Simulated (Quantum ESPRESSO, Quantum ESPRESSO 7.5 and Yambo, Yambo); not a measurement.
## SiC (P6_3mc): G0W0 on several meshes in Yambo

How does the mesh move the gap of SiC (P6_3mc)?

Calculated with Quantum ESPRESSO 7.5 and Yambo 5.3.0; PBE and many-body steps on it, plane waves.

Report form: the programs' logs are mostly left out.

## (1) Starting point

The structure is hexagonal, space group P6_3mc (No. 186). The conventional cell has a = 3.077 Å, b = 3.077 Å, c = 15.098 Å, α = 90.00°, β = 90.00°, γ = 120.00°. Nearest to Si lie 4 C at 1.88 to 1.89 Å. Si has 4 C at 1.88 to 1.89 Å nearest. Nearest to Si lie 4 C at 1.89 Å. Nearest to C lie 4 Si at 1.88 to 1.89 Å. Nearest to C lie 4 Si at 1.89 Å. Farther neighbours are not listed.

As a file:

```cif
data_structure
_symmetry_space_group_name_H-M 'P 1'
_symmetry_Int_Tables_number 1
_cell_length_a 3.0766
_cell_length_b 3.0766
_cell_length_c 15.0981
_cell_angle_alpha 90.000
_cell_angle_beta 90.000
_cell_angle_gamma 120.000
_cell_volume 123.77
loop_
_atom_site_label
_atom_site_type_symbol
_atom_site_fract_x
_atom_site_fract_y
_atom_site_fract_z
_atom_site_occupancy
Si1 Si 0.33333 0.66667 0.83299 1
Si2 Si 0.66667 0.33333 0.33299 1
Si3 Si 0.66667 0.33333 0.66650 1
Si4 Si 0.33333 0.66667 0.16650 1
Si5 Si 0.00000 0.00000 0.49973 1
Si6 Si 0.00000 0.00000 0.99973 1
C7 C 0.00000 0.00000 0.87437 1
C8 C 0.00000 0.00000 0.37437 1
C9 C 0.33333 0.66667 0.70800 1
C10 C 0.66667 0.33333 0.20800 1
C11 C 0.66667 0.33333 0.54152 1
C12 C 0.33333 0.66667 0.04152 1
```

The cell and positions are those that the Materials Project relaxed with its own functionals (PBE, PBE+U or r2SCAN), kept fixed.

## (2) Empty states on the mesh, 6×6×1 mesh, 540 bands

This step: Quantum ESPRESSO 7.5; DFT, PBE, plane waves, norm-conserving pseudopotentials.

The sums over transitions need many empty states on a uniform mesh; this step solves for them.

pw.in

```
&control
  calculation = 'nscf'
  prefix = 'x'
  outdir = 'o'
  pseudo_dir = 'pseudo'
/
&system
  ibrav = 0
  nat = 12
  ntyp = 2
  ecutwfc = 74.0
  nbnd = 540
  force_symmorphic = .true.
/
&electrons
  conv_thr = 1e-9
  electron_maxstep = 80
  diago_full_acc = .true.
  diago_thr_init = 5e-6
/
ATOMIC_SPECIES
  Si 28.085 Si.upf
  C 12.011 C.upf
CELL_PARAMETERS angstrom
  3.0766210102 -0.0000000000 0.0000000000
  -1.5383105051 2.6644319527 0.0000000000
  0.0000000000 0.0000000000 15.0980843200
ATOMIC_POSITIONS crystal
  Si 0.3333333333 0.6666666667 0.8329861500
  Si 0.6666666667 0.3333333333 0.3329861500
  Si 0.6666666667 0.3333333333 0.6665006000
  Si 0.3333333333 0.6666666667 0.1665006000
  Si 0.0000000000 0.0000000000 0.4997294200
  Si 0.0000000000 0.0000000000 0.9997294200
  C 0.0000000000 0.0000000000 0.8743664100
  C 0.0000000000 0.0000000000 0.3743664100
  C 0.3333333333 0.6666666667 0.7079967800
  C 0.6666666667 0.3333333333 0.2079967800
  C 0.6666666667 0.3333333333 0.5415216400
  C 0.3333333333 0.6666666667 0.0415216400
K_POINTS automatic
  6 6 1 0 0 0
```

Run with:

```sh
> OMP_NUM_THREADS=1 mpirun -n 4 pw.x -nk 4 -in pw.in > pw.out
```

It took 3.2 min on 4 MPI ranks of Arm Neoverse V1, shared host; peak memory 2 GiB.

Numbers from this step:

```
gap                                                           : 2.027 eV
k of the valence top                                          : 0, 0, 0
k of the conduction bottom                                    : 0, -0.5, 0
least direct gap                                              : 3.130 eV
k points computed                                             : 7
lowest point of the top converged band, above the valence top : 133.5747 eV
```

On this mesh the gap is 2.027 eV.

The density comes from a self-consistent run that is not shown.

## (3) Conversion and set-up

This step: Yambo 5.3.0; conversion and set-up on PBE, plane waves, norm-conserving pseudopotentials.

The states are converted to the many-body program's format and the q mesh is built.

Run with:

```sh
> (cd o/x.save; p2y > p2y.log; mv SAVE ../..); yambo > setup.log
```

## (4) 6×6×1

G0W0 replaces the xc potential by the self-energy, built once from these orbitals. Only a window of levels is corrected, while the sums run over the empty bands that the input names.

This step: G0W0 on PBE, plane waves, norm-conserving pseudopotentials.

gw2.in

```
HF_and_locXC
gw0
dyson
ppa
em1d
rim_cut
RandQpts= 1000000
RandGvec= 1 RL
EXXRLvcs= 74 Ry
VXCRLvcs= 296 Ry
Chimod= "HARTREE"
% BndsRnXp
 1 | 234 |
%
NGsBlkXp= 10 Ry
% LongDrXp
 1 | 1 | 1 |
%
% GbndRnge
 1 | 234 |
%
DysSolver= "n"
ExtendOut
PPAPntXp= 27.21138 eV
% QPkrange
 1 | 1 | 23 | 26 |
 4 | 4 | 23 | 26 |
%
```

Run with:

```sh
> OMP_NUM_THREADS=1 mpirun -n 4 yambo -F gw2.in -J gw2 -C gw2 > gw2.log
```

This step gave:

| Quantity | Value |
| --- | --- |
| G0W0 gap on the points computed | 2.633 eV |
| starting gap on the mesh | 2.027 eV |
| k of the valence top | 0, 0, 0 |
| k of the conduction bottom | 0, -0.5, 0 |
| least direct G0W0 gap on the computed points | 3.896 eV |
| Z at the valence top | 0.8008 |
| Z at the conduction bottom | 0.8234 |

The gap on the mesh goes from 2.03 eV to 2.63 eV, a correction of +0.61 eV.

## (5) Empty states on the mesh, 3×3×1 mesh, 234 bands

This step: Quantum ESPRESSO 7.5; DFT, PBE, plane waves, norm-conserving pseudopotentials.

pw.in, as its differences from that of step 2:

```diff
@@ -11,3 +11,3 @@
   ecutwfc = 74.0
-  nbnd = 540
+  nbnd = 234
   force_symmorphic = .true.
@@ -41,2 +41,2 @@
 K_POINTS automatic
-  6 6 1 0 0 0
+  3 3 1 0 0 0
```

Run with:

```sh
> OMP_NUM_THREADS=1 mpirun -n 4 pw.x -nk 4 -in pw.in > pw.out
```

The job ended after 30 s (4 MPI ranks; peak memory 0.81 GiB; 2 min of CPU time).

Numbers from this step:

```yaml
gap: 2.828 eV
k_of_the_valence_top: 0, 0, 0
k_of_the_conduction_bottom: 0, 0.3333, 0
least_direct_gap: 3.654 eV
k_points_computed: 3
lowest_point_of_the_top_converged_band_above_the_valence_top: 68.9001 eV
```

On this mesh the gap is 2.828 eV.

## (6) Conversion and set-up

This step: Yambo 5.3.0; conversion and set-up on PBE, plane waves, norm-conserving pseudopotentials.

Run with:

```sh
> (cd o/x.save; p2y > p2y.log; mv SAVE ../..); yambo > setup.log
```

## (7) 3×3×1

This step: G0W0 on PBE, plane waves, norm-conserving pseudopotentials.

gw11.in, as its differences from gw2.in of step 4:

```diff
@@ -26,3 +26,3 @@
  1 | 1 | 23 | 26 |
- 4 | 4 | 23 | 26 |
+ 2 | 2 | 23 | 26 |
 %
```

Run with:

```sh
> OMP_NUM_THREADS=1 mpirun -n 4 yambo -F gw11.in -J gw11 -C gw11 > gw11.log
```

Numbers from this step:

* G0W0 gap on the points computed: 3.496 eV
* starting gap on the mesh: 2.828 eV
* k of the valence top: 0, 0, 0
* k of the conduction bottom: 0, 0.3333, 0
* least direct G0W0 gap on the computed points: 4.437 eV
* Z at the valence top: 0.7964
* Z at the conduction bottom: 0.8189

Against G0W0 in Yambo (6×6×1 mesh, 234 bands, screening to 136.1 eV, Godby-Needs plasmon pole), the gap moves by +0.864 eV.

## (8) Side by side

| run | mesh | bands | screening cutoff (eV) | DFT gap (eV) | gap on the mesh (eV) | direct (eV) |
| --- | --- | --- | --- | --- | --- | --- |
| 6×6×1 | 6×6×1 | 234 | 136.1 | 2.027 | 2.633 | 3.896 |
| 3×3×1 | 3×3×1 | 234 | 136.1 | 2.828 | 3.496 | 4.437 |

## (9) Results

| Quantity | Value |
| --- | --- |
| 6×6×1 | 2.633 eV |
| 3×3×1 | 3.496 eV |
| known limits | not at the basis limit; coarse k mesh |

In words: 3×3×1: +0.864 eV against 6×6×1, +0.801 eV of it in the start. Bands and cutoff are finite, so the gap is not at the basis limit. The miss can reach some tenths of an eV and take either sign; the mesh is an error of its own. In the G0W0 runs levels were corrected at 2 k points alone, so a gap called «on the mesh» is the least over those, and an edge elsewhere would be missed. The 6×6×1 mesh is coarse for this cell, which bears on the long-range parts of exchange and screening.

[Paths, hosts, dates, memory and timing lines, banners, echoed tables and standing remarks are left out of the program output.]

[Logs are printed without paths, hosts, clocks, repeated set-up lines and the standing remarks that a program may print on its own settings, such as how far it seeks lower states.]

[Runs of the session that timed out or met a known fault of the program may be left out.]

[Hosts, paths, dates, database ids (printed as entryN), source tags and the programs' standing remarks are cut or masked in the printed files.]
